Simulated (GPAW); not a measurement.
# A resonance of the Pd L₃ edge of Pd (Palladium, Fm-3m) against bond length

The cell was scaled uniformly, with the atoms at fixed fractional places, and the Pd L₃ spectrum of atom 1 (12 Pd at 2.75 Å (cuboctahedral, site symmetry m-3m) at V × 1) was computed each time (GPAW, LDA, excited-electron core hole (neutral cell), 8-atom cell with 5.5 Å between holes, 6×6×6 k points, dipole transitions, Gaussian full width 2.25 eV up to 4 eV, rising linearly to 3.5 eV at 25 eV). One of the maxima over 12 eV that can be followed through the series is drawn at random; its energy counts from each run's own zero, the lowest empty level, and is refined by a parabola through three grid points.

| volume | nearest distance R (Å) | maximum (eV) |
| --- | --- | --- |
| V × 0.91 | 2.668 | 22.56 |
| V × 1 | 2.753 | ? |
| V × 1.03 | 2.780 | 20.99 |
| V × 1.06 | 2.807 | 20.63 |

Q: A scattering resonance should follow E = a + b/R². Fit this to the given rows and predict the maximum at V × 1.

With x = 1/R²: 0.14048, 0.12939 and 0.12692 Å⁻², mean 0.13226; the mean of E is 21.393 eV. Σ(x − x̄)(E − Ē) = 0.01482 and Σ(x − x̄)² = 0.0001043, so b = 142.1 eV Å² and a = 21.393 − 142.1 × 0.13226 = 2.60 eV. The line passes the given rows within 0.00 eV. At R = 2.753 Å, x = 0.13194 and E = 21.35 eV. The run gives 21.36 eV: the interpolation misses by -0.01 eV, against a total move of 1.93 eV over the series. The offset a shouldn't be read as the rule's energy origin: the zero itself moves with volume. Over so small a range of R any smooth trend fits this form. Only the L₃ part is meant: spin–orbit coupling of the core level isn't computed and the L₂ copy isn't added. The script folds with a Gaussian, whereas the core hole's own line is a Lorentzian, so the onset is too steep and the first peak too high.

Measured cost of this study's runs, whether or not they are used above (GPAW, LDA, Pd, cutoff 430 eV), all on 2 MPI ranks of Arm Neoverse V2, shared host:

| run | atoms | k-mesh | spectrum's k-mesh | empty bands | core hole | wall time |
| --- | --- | --- | --- | --- | --- | --- |
| SCF | 1 | 11×11×11 | – | – | – | 6.7 s |
| core-level spectrum | 8 | 6×6×6 | 6×6×6 | 113 | XCH | 2.7 min |
| core-level spectrum | 8 | 6×6×6 | 6×6×6 | 107 | XCH | 2.6 min |
| core-level spectrum | 8 | 6×6×6 | 6×6×6 | 115 | XCH | 2.7 min |
| core-level spectrum | 8 | 6×6×6 | 6×6×6 | 117 | XCH | 2.9 min |

[Hosts, paths, dates, database ids (printed as entryN), source tags and the programs' standing remarks are cut or masked in the printed files.]

[Lists of maxima count a maximum above −3 eV only where it reaches 4 % of the highest in the window and stands out from its surroundings by 2 % of it (1.5 % where it reaches 55 %); shoulders and weaker maxima are passed over, and of the rest the first, up to two pre-edge ones and the few strongest are named.]
